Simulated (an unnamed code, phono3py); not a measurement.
**ZnO (zincite, P6_3mc): thermal conductivity with phono3py**

Aim: with force constants in hand, see how mesh, solver, isotopes and boundaries change the conductivity of ZnO (zincite).

Measurements to reproduce:
- thermal conductivity 60 W/m/K near room temperature (given in “Combining the AFLOW GIBBS and Elastic Libraries to efficiently and robustly screen thermo-mechanical properties of solids”, 2017, arXiv:1611.05714)

Method: DFT LDA, scalar-relativistic, plane waves, PAW; PAW set soft_1, in the first sound run; inputs show where later runs differ, in the unnamed code and phono3py 4.10.0.

Most raw output is cut from this account.

### Step 1. The structure

It takes space group P6_3mc (No. 186, hexagonal). The conventional cell has a = 3.187 Å, b = 3.187 Å, c = 5.152 Å, α = 90.00°, β = 90.00°, γ = 120.00°. Zn has 4 O at 1.94 to 1.95 Å nearest. Nearest to O lie 4 Zn at 1.94 to 1.95 Å. Farther neighbours and most contacts between anions are not listed.

### Step 2. Where the constants come from

Contents of input.yaml:

```yaml
crystal:
  lattice:
    - [3.1874549898, 0.0, 0.0]
    - [-1.5937274949, 2.7604169946, 0.0]
    - [0.0, 0.0, 5.1524030769]
  atoms:
    - { symbol: Zn, position: [0.3333333333, 0.6666666667, 0.5002724439] }
    - { symbol: Zn, position: [0.6666666667, 0.3333333333, 0.0002724439] }
    - { symbol: O, position: [0.6666666667, 0.3333333333, 0.3787375561] }
    - { symbol: O, position: [0.3333333333, 0.6666666667, 0.8787375561] }
kpoints:
  mp_grid: { grid: [9, 9, 6] }
hamiltonian:
  xc: lda
  pseudopotentials: { kind: paw, paw: { folder: soft_1 }, xc_functional: pbe }
scf:
  occupations: { method: fixed }
  lower_state_search: "off"
output:
  eigenvalues: true
phonons:
  method: fd
  dielectric: true
  supercell: [3, 3, 2]
  temperatures: { t_max: 1000, t_step: 50 }
  qpath:
    path:
      - [[0.0, 0.0, 0.0], [0.5, 0.0, 0.0], [0.33333333, 0.33333333, 0.0], [0.0, 0.0, 0.0], [0.0, 0.0, 0.5], [0.5, 0.0, 0.5], [0.33333333, 0.33333333, 0.5], [0.0, 0.0, 0.5]]
      - [[0.5, 0.0, 0.5], [0.5, 0.0, 0.0]]
      - [[0.33333333, 0.33333333, 0.0], [0.33333333, 0.33333333, 0.5]]
    npoints: 10
  third_order: { supercell: [3, 3, 2], pair_cutoff: 3.352 }
  lattice_thermal_conductivity:
    qmesh: [17, 17, 9]
    temperatures: [100.0, 150.0, 200.0, 300.0, 400.0, 500.0, 600.0, 800.0]
    isotope_mass_variance:
      - { species: O, variance: 3.359e-05 }
      - { species: Zn, variance: 0.0005982 }
```

Run with:

```
dft run input.yaml --threads 18 --pin off --max-ram 92160MiB --backend cuda --events-out ev --progress --plain --runs-dir out --max-vram 78GiB
```

It took 11 min on 1 × NVIDIA GB200 with 18 threads of Arm Neoverse V2, shared host; peak memory 3.9 GiB.

Numbers from this step:

```
highest frequency            : 561.8 cm⁻¹
κ at 300 K (relaxation time) : 44.76 W/m/K
κ at 300 K (full solution)   : 47.48 W/m/K
dipole term                  : run
third-order blocks           : 616
```

### Step 3. Relaxation-time solution

The base run: each mode relaxes on its own with natural isotopes, and rates are split into normal and umklapp parts.

This step: DFT LDA, scalar-relativistic, plane waves, PAW; PAW set soft_1; phono3py on the unnamed code's force constants (phono3py 4.10.0).

Contents of phono3py.yaml:

```yaml
phono3py:
  version: "4.10.0"
  frequency_unit_conversion_factor: 15.633302
  symmetry_tolerance: 1.00000e-05

physical_unit:
  atomic_mass: "AMU"
  length: "angstrom"

space_group:
  type: "P6_3mc"
  number: 186
  Hall_symbol: "P 6c -2c"

primitive_matrix:
- [  1.000000000000000,  0.000000000000000,  0.000000000000000 ]
- [  0.000000000000000,  1.000000000000000,  0.000000000000000 ]
- [  0.000000000000000,  0.000000000000000,  1.000000000000000 ]

supercell_matrix:
- [   3,   0,   0 ]
- [   0,   3,   0 ]
- [   0,   0,   2 ]

# [primitive_cell block left out]
unit_cell:
  lattice:
  - [     3.187454989807928,     0.000000000000000,     0.000000000000000 ] # a
  - [    -1.593727494903964,     2.760416994593134,     0.000000000000000 ] # b
  - [     0.000000000000000,     0.000000000000000,     5.152403076900000 ] # c
  points:
  - symbol: Zn # 1
    coordinates: [  0.333333333333333,  0.666666666666667,  0.500272443900000 ]
    mass: 65.380000
    reduced_to: 1
  - symbol: Zn # 2
    coordinates: [  0.666666666666667,  0.333333333333333,  0.000272443900000 ]
    mass: 65.380000
    reduced_to: 2
  - symbol: O # 3
    coordinates: [  0.666666666666667,  0.333333333333333,  0.378737556100000 ]
    mass: 15.999000
    reduced_to: 3
  - symbol: O # 4
    coordinates: [  0.333333333333333,  0.666666666666667,  0.878737556100000 ]
    mass: 15.999000
    reduced_to: 4

# [supercell block left out]
phonon_supercell_matrix:
- [   3,   0,   0 ]
- [   0,   3,   0 ]
- [   0,   0,   2 ]

# [phonon_primitive_cell block left out]
# [phonon_supercell block left out]
nac:
  born_effective_charge:
  - # 1 (Zn)
    - [  2.078468671985110,  0.000000000000000,  0.000000000000000 ]
    - [  0.000000000000000,  2.078468671985110,  0.000000000000000 ]
    - [  0.000000000000000,  0.000000000000000,  2.135284121264721 ]
  - # 2 (Zn)
    - [  2.078468671985111,  0.000000000000000,  0.000000000000000 ]
    - [  0.000000000000000,  2.078468671985110,  0.000000000000000 ]
    - [  0.000000000000000,  0.000000000000000,  2.135284121264721 ]
  - # 3 (O)
    - [ -2.078468671985111,  0.000000000000000,  0.000000000000000 ]
    - [  0.000000000000000, -2.078468671985111,  0.000000000000000 ]
    - [  0.000000000000000,  0.000000000000000, -2.135284121264721 ]
  - # 4 (O)
    - [ -2.078468671985111,  0.000000000000000,  0.000000000000000 ]
    - [  0.000000000000000, -2.078468671985110,  0.000000000000000 ]
    - [  0.000000000000000,  0.000000000000000, -2.135284121264721 ]
  dielectric_constant:
    - [  5.064467165531927,  0.000000000000000,  0.000000000000000 ]
    - [  0.000000000000000,  5.064467165531926,  0.000000000000000 ]
    - [  0.000000000000000,  0.000000000000000,  5.118696185417106 ]
  unit_conversion_factor: 14.399645
```

Run with:

```
phono3py phono3py.yaml --mesh 17 17 9 --br --isotope --nu --ts 100 150 200 300 400 500 600 800
```

Wall time 32 s (8 threads of Intel Xeon at 2.70GHz, shared host); peak memory 0.1 GiB.

Numbers from this step:

| Property | Result |
| --- | --- |
| κ at 300 K | 44.59 W/m/K |
| κ xx, yy, zz at 300 K | 42.75, 42.75, 48.26 W/m/K |
| normal share of three-phonon scattering at 300 K | 0.55 |

W/m/K. Kappa, by row:

```tsv
T (K)	xx	yy	zz	yz	xz	xy
100	130.3	130.3	158.1	0	0	0
150	88.85	88.85	104.3	0	0	0
200	65.69	65.69	75.55	0	0	0
300	42.75	42.75	48.26	0	0	0
400	31.79	31.79	35.62	0	0	0
500	25.38	25.38	28.34	0	0	0
600	21.16	21.16	23.58	0	0	0
800	15.92	15.92	17.7	0	0	0
```

The lattice thermal conductivity by temperature:

```tsv
temperature (K)	xx (W/m/K)	zz (W/m/K)
100	130	158
150	88.8	104
200	65.7	75.5
300	42.8	48.3
400	31.8	35.6
500	25.4	28.3
600	21.2	23.6
800	15.9	17.7
```

The mean scattering rate at 300 K by frequency:

```tsv
frequency (THz)	normal (1/ps)	umklapp (1/ps)
0.35	0.00442	1.2e-4
1.05	0.0112	0.00224
1.76	0.0135	0.00551
2.46	0.0201	0.0138
3.16	0.026	0.0288
3.86	0.0332	0.0385
4.57	0.0646	0.04
5.27	0.123	0.0626
5.97	0.127	0.103
6.67	0.13	0.16
7.37	0.191	0.16
8.08	0.184	0.203
8.78	-	-
9.48	-	-
10.18	-	-
10.89	-	-
11.59	2.78	0.181
12.29	1.79	0.438
12.99	0.418	0.278
13.70	0.243	0.223
14.40	0.153	0.109
15.10	0.178	0.1
15.80	0.313	0.165
16.50	0.501	0.416
```

The base value at 300 K is 44.6 W/(m K).

The lattice thermal conductivity is 42.8 W/m/K at 300 K (xx), going as T^-1.0 above 200 K; 48.3 W/m/K at 300 K (zz), going as T^-1.0 above 200 K.

### Step 4. Two programs, one set of constants

This step: DFT LDA, scalar-relativistic, plane waves, PAW; PAW set soft_1 (unnamed code).

The unnamed code's figure includes its coherence part. Comparison, by row:

```tsv
T (K)	unnamed-code RTA (W/m/K)	phono3py RTA (W/m/K)	difference (%)
100	140	139.6	-0.31
150	94.31	94	-0.33
200	69.19	68.98	-0.31
300	44.76	44.59	-0.39
400	33.23	33.07	-0.5
500	26.54	26.37	-0.67
600	22.15	21.97	-0.81
800	16.71	16.51	-1.16
```

### Step 5. Without isotopes, third order supercell 3×3×2, supercell 3×3×2

Leaving out the isotope term shows how much the natural mass disorder scatters.

This step: DFT LDA, scalar-relativistic, plane waves, PAW; PAW set soft_1; phono3py on the unnamed code's force constants (phono3py 4.10.0).

phono3py.yaml is that of step 3.

Run with:

```
phono3py phono3py.yaml --mesh 17 17 9 --br --ts 100 150 200 300 400 500 600 800
```

Run time: 31 s. Hardware: 8 threads; peak memory 0.1 GiB.

Numbers from this step:

```yaml
kappa_at_300_k: 50.31 W/m/K
kappa_xx_yy_zz_at_300_k: 48.32, 48.32, 54.28 W/m/K
```

W/m/K. Kappa, by row:

```tsv
T (K)	xx	yy	zz	yz	xz	xy
100	204.3	204.3	243.4	0	0	0
150	117.4	117.4	136.4	0	0	0
200	79.93	79.93	91.25	0	0	0
300	48.32	48.32	54.28	0	0	0
400	34.76	34.76	38.82	0	0	0
500	27.24	27.24	30.34	0	0	0
600	22.44	22.44	24.95	0	0	0
800	16.63	16.63	18.47	0	0	0
```

κ at 300 K goes from 44.6 in the base run to 50.3 W/(m K).

### Step 6. Another q-mesh, third order supercell 3×3×2, supercell 3×3×2

The q-mesh of the transport sums changes, with the same scattering terms.

phono3py.yaml is that of step 5.

Run with:

```
phono3py phono3py.yaml --mesh 5 5 3 --br --isotope --ts 100 300 600
```

Elapsed: 1.1 s, on 8 threads; peak memory 0.08 GiB.

This step gave:

```
κ at 300 K            : 33.12 W/m/K
κ xx, yy, zz at 300 K : 29.86, 29.86, 39.63 W/m/K
```

W/m/K. Kappa, by row:

```tsv
T (K)	xx	yy	zz	yz	xz	xy
100	80.17	80.17	113.1	0	0	0
300	29.86	29.86	39.63	0	0	0
600	15.61	15.61	19.91	0	0	0
```

This mesh is too coarse for the transport sums: κ at 300 K comes out at 33.1 against 44.6 W/(m K) in the base run.

### Step 7. Another q-mesh, third order supercell 3×3×2, supercell 3×3×2 (run 2)

phono3py.yaml is that of step 6.

Run with:

```
phono3py phono3py.yaml --mesh 7 7 5 --br --isotope --ts 100 300 600
```

Elapsed: 1.5 s, on 8 threads; peak memory 0.08 GiB; 5.3 s of CPU time.

W/m/K. Kappa, by row:

```tsv
T (K)	xx	yy	zz	yz	xz	xy
100	93.78	93.78	146.9	0	0	0
300	33.98	33.98	47.34	0	0	0
600	17.24	17.24	23.63	0	0	0
```

κ at 300 K goes from 44.6 in the base run to 38.4 W/(m K).

### Step 8. Another q-mesh, third order supercell 3×3×2, supercell 3×3×2 (run 3)

phono3py.yaml is that of step 7.

Run with:

```
phono3py phono3py.yaml --mesh 11 11 7 --br --isotope --ts 100 300 600
```

It took 5.7 s on 8 threads; peak memory 0.08 GiB; 35 s of CPU time.

W/m/K. Kappa, by row:

```tsv
T (K)	xx	yy	zz	yz	xz	xy
100	117.3	117.3	154.2	0	0	0
300	40.06	40.06	49.26	0	0	0
600	19.98	19.98	24.29	0	0	0
```

κ at 300 K goes from 44.6 in the base run to 43.1 W/(m K).

### Step 9. Another q-mesh, third order supercell 3×3×2, supercell 3×3×2 (run 4)

phono3py.yaml is that of step 8.

Run with:

```
phono3py phono3py.yaml --mesh 15 15 9 --br --isotope --ts 100 300 600
```

Wall time 21 s (8 threads); peak memory 0.09 GiB.

κ at 300 K goes from 44.6 in the base run to 44.5 W/(m K).

### Step 10. Another q-mesh, third order supercell 3×3×2, supercell 3×3×2 (run 5)

phono3py.yaml is that of step 9.

Run with:

```
phono3py phono3py.yaml --mesh 21 21 11 --br --isotope --ts 100 300 600
```

Elapsed: 1.9 min, on 8 threads; peak memory 0.11 GiB; 14 min of CPU time.

κ at 300 K goes from 44.6 in the base run to 45.0 W/(m K).

### Step 11. Another q-mesh, third order supercell 3×3×2, supercell 3×3×2 (run 6)

phono3py.yaml is that of step 10.

Run with:

```
phono3py phono3py.yaml --mesh 25 25 15 --br --isotope --ts 100 300 600
```

Run time: 8.2 min. Hardware: 8 threads; peak memory 0.15 GiB; 63 min of CPU time.

W/m/K. Kappa, by row:

```tsv
T (K)	xx	yy	zz	yz	xz	xy
100	130	130	172.4	0	0	0
300	42.58	42.58	51.24	0	0	0
600	21.08	21.08	24.92	0	0	0
```

κ at 300 K goes from 44.6 in the base run to 45.5 W/(m K).

### Step 12. Mesh convergence

This step: DFT LDA, scalar-relativistic, plane waves, PAW; PAW set soft_1 (phono3py 4.10.0).

Series, by row:

```tsv
q mesh	kappa at 100 K (W/m/K)	kappa at 300 K (W/m/K)	kappa at 600 K (W/m/K)	seconds
5x5x3	91.15	33.12	17.04	1.08
7x7x5	111.5	38.43	19.37	1.51
11x11x7	129.6	43.13	21.42	5.67
15x15x9	138	44.47	21.95	21.19
21x21x11	141.3	44.97	22.15	112.8
25x25x15	144.1	45.47	22.36	491.2
```

### Step 13. Boundary scattering, third order supercell 3×3×2, supercell 3×3×2

A boundary term v/L is added to each rate, a simple model of grains or a thin sample.

This step: DFT LDA, scalar-relativistic, plane waves, PAW; PAW set soft_1; phono3py on the unnamed code's force constants (phono3py 4.10.0).

phono3py.yaml is that of step 11.

Run with:

```
phono3py phono3py.yaml --mesh 17 17 9 --br --isotope --boundary-mfp 0.01 --ts 100 150 200 300 400 500 600 800
```

Elapsed: 43 s, on 8 threads; peak memory 0.1 GiB; 5.2 min of CPU time.

Numbers from this step:

- κ at 300 K: 7.905 W/m/K
- κ xx, yy, zz at 300 K: 7.459, 7.459, 8.796 W/m/K

W/m/K. Kappa, by row:

```tsv
T (K)	xx	yy	zz	yz	xz	xy
100	6.194	6.194	7.507	0	0	0
150	7.27	7.27	8.745	0	0	0
200	7.614	7.614	9.082	0	0	0
300	7.459	7.459	8.796	0	0	0
400	6.999	6.999	8.196	0	0	0
500	6.522	6.522	7.6	0	0	0
600	6.09	6.09	7.07	0	0	0
800	5.377	5.377	6.206	0	0	0
```

κ at 300 K goes from 44.6 in the base run to 7.91 W/(m K).

### Step 14. Boundary scattering, third order supercell 3×3×2, supercell 3×3×2 (run 2)

phono3py.yaml is that of step 13.

Run with:

```
phono3py phono3py.yaml --mesh 17 17 9 --br --isotope --boundary-mfp 0.3 --ts 100 150 200 300 400 500 600 800
```

The job ended after 36 s (8 threads; peak memory 0.1 GiB).

Numbers from this step:

```
κ at 300 K            : 31.82 W/m/K
κ xx, yy, zz at 300 K : 30.56, 30.56, 34.33 W/m/K
```

κ at 300 K goes from 44.6 in the base run to 31.8 W/(m K).

### Step 15. Direct solution of the linearised equation, third order supercell 3×3×2, supercell 3×3×2

Solving the linearised equation directly keeps the heat that normal processes pass on between modes; it is dearer, so the mesh may be smaller.

phono3py.yaml is that of step 14.

Run with:

```
phono3py phono3py.yaml --mesh 17 17 9 --lbte --isotope --ts 100 300 600
```

It took 13 min on 8 threads; peak memory 0.98 GiB.

The run was cut off at its time limit.

### Step 16. Adding coherences, third order supercell 3×3×2, supercell 3×3×2

Close branches can carry heat by tunnelling between them, which the particle picture leaves out.

phono3py.yaml is that of step 15.

Run with:

```
phono3py phono3py.yaml --mesh 17 17 9 --br --isotope --tt smm19 --ts 100 150 200 300 400 500 600 800
```

The job ended after 39 s (8 threads; peak memory 0.11 GiB; 4.7 min of CPU time).

Numbers from this step:

- κ at 300 K: 44.66 W/m/K
- κ xx, yy, zz at 300 K: 42.82, 42.82, 48.33 W/m/K

W/m/K. Kappa, by row:

```tsv
T (K)	xx	yy	zz	yz	xz	xy	intra mean	inter mean
100	130.3	130.3	158.1	0	0	0	139.6	0.01025
150	88.88	88.88	104.3	0	0	0	94.01	0.02349
200	65.73	65.73	75.59	0	0	0	68.98	0.03936
300	42.82	42.82	48.33	0	0	0	44.59	0.06944
400	31.88	31.88	35.72	0	0	0	33.07	0.09461
500	25.49	25.49	28.46	0	0	0	26.37	0.1159
600	21.29	21.29	23.72	0	0	0	21.97	0.1345
800	16.08	16.08	17.87	0	0	0	16.51	0.1663
```

κ at 300 K goes from 44.6 in the base run to 44.7 W/(m K).

### Step 17. Gaussian smearing, third order supercell 3×3×2, supercell 3×3×2

A Gaussian replaces the tetrahedron method for energy conservation; its width must match the mesh.

phono3py.yaml is that of step 16.

Run with:

```
phono3py phono3py.yaml --mesh 17 17 9 --br --isotope --sigma 0.01 --ts 100 300 600
```

Elapsed: 38 s, on 8 threads; peak memory 0.1 GiB; 4.7 min of CPU time.

This step gave:

```yaml
kappa_at_300_k: 43.87 W/m/K
kappa_xx_yy_zz_at_300_k: 40.76, 40.76, 50.09 W/m/K
```

W/m/K. Kappa, by row:

```tsv
T (K)	xx	yy	zz	yz	xz	xy
100	114.2	114.2	152.9	0	0	0
300	40.76	40.76	50.09	0	0	0
600	20.57	20.57	24.76	0	0	0
```

With a width of 0.01 THz κ at 300 K is 43.9 W/(m K), -1.6 % from the tetrahedron value.

### Step 18. Gaussian smearing, third order supercell 3×3×2, supercell 3×3×2 (run 2)

phono3py.yaml is that of step 17.

Run with:

```
phono3py phono3py.yaml --mesh 17 17 9 --br --isotope --sigma 0.1 --ts 100 300 600
```

Wall time 32 s (8 threads); peak memory 0.1 GiB; 4 min of CPU time.

This step gave:

| Item | Value |
| --- | --- |
| κ at 300 K | 44.11 W/m/K |
| κ xx, yy, zz at 300 K | 41.77, 41.77, 48.79 W/m/K |

W/m/K. Kappa, by row:

```tsv
T (K)	xx	yy	zz	yz	xz	xy
100	125.5	125.5	158.5	0	0	0
300	41.77	41.77	48.79	0	0	0
600	20.71	20.71	23.79	0	0	0
```

With a width of 0.1 THz κ at 300 K is 44.1 W/(m K), -1.1 % from the tetrahedron value.

### Step 19. Two-phonon phase space, third order supercell 3×3×2, supercell 3×3×2

The two-phonon density of states counts the channels open to a mode, without matrix elements.

phono3py.yaml is that of step 18.

Run with:

```
phono3py phono3py.yaml --mesh 25 25 15 --jdos --gp 0 --num-freq-points 80
```

Elapsed: 1.5 s, on 8 threads; peak memory 0.15 GiB.

The joint density of states at Gamma has structure finer than the step of the table below, so its rows give means over 1 THz, whole bins alone (the curve runs from 0 to 33.9 THz). Peaks (THz: height): absorption class 0.4: 22.5, 3.0: 15.9, 6.9: 6.86, 10.7: 16.5; decay class 6.9: 5.41, 10.7: 6.04, 17.6: 11.6, 19.7: 12.3, 24.0: 6.13, 30.0: 10.8, 33.0: 4.95.

Joint density of states at Gamma against frequency; means over each step:

```tsv
frequency (THz)	absorption class (1/THz)	decay class (1/THz)
1	16.1	0.0277
2	10.9	0.102
3	13.0	0.280
4	7.31	0.837
5	3.47	1.68
6	5.12	3.44
7	6.38	5.17
8	4.51	4.47
9	9.07	3.62
10	13.0	3.81
11	12.1	5.33
12	7.75	4.00
13	6.95	1.06
14	3.89	1.58
15	0.900	3.85
16	0.148	5.38
17	0.00233	9.00
18	0	10.8
19	0	9.92
20	0	11.1
21	0	9.41
22	0	6.09
23	0	3.46
24	0	4.38
25	0	1.17
26	0	1.83
27	0	3.63
28	0	5.12
29	0	5.13
30	0	8.45
31	0	5.97
32	0	2.32
33	0	3.20
```

### Step 20. Without the dipole term, third order supercell 3×3×2, supercell 3×3×2

Dropping the dipole term tests how much its part of the interpolation matters for κ.

phono3py.yaml is that of step 19.

Run with:

```
phono3py phono3py.yaml --mesh 17 17 9 --br --isotope --nonac --ts 100 300 600
```

It took 44 s on 8 threads; peak memory 0.1 GiB; 5.4 min of CPU time.

This step gave:

* κ at 300 K: 48.9 W/m/K
* κ xx, yy, zz at 300 K: 42.95, 42.95, 60.81 W/m/K

(Part 1 of 2 ends here.)

[Logs are printed without paths, hosts, clocks, repeated set-up lines and the standing remarks that a program may print on its own settings, such as how far it seeks lower states.]

[Hosts, paths, dates, database ids (printed as entryN), source tags and the programs' standing remarks are cut or masked in the printed files.]

[A step with changed settings may run another functional than the one named; its input shows which.]
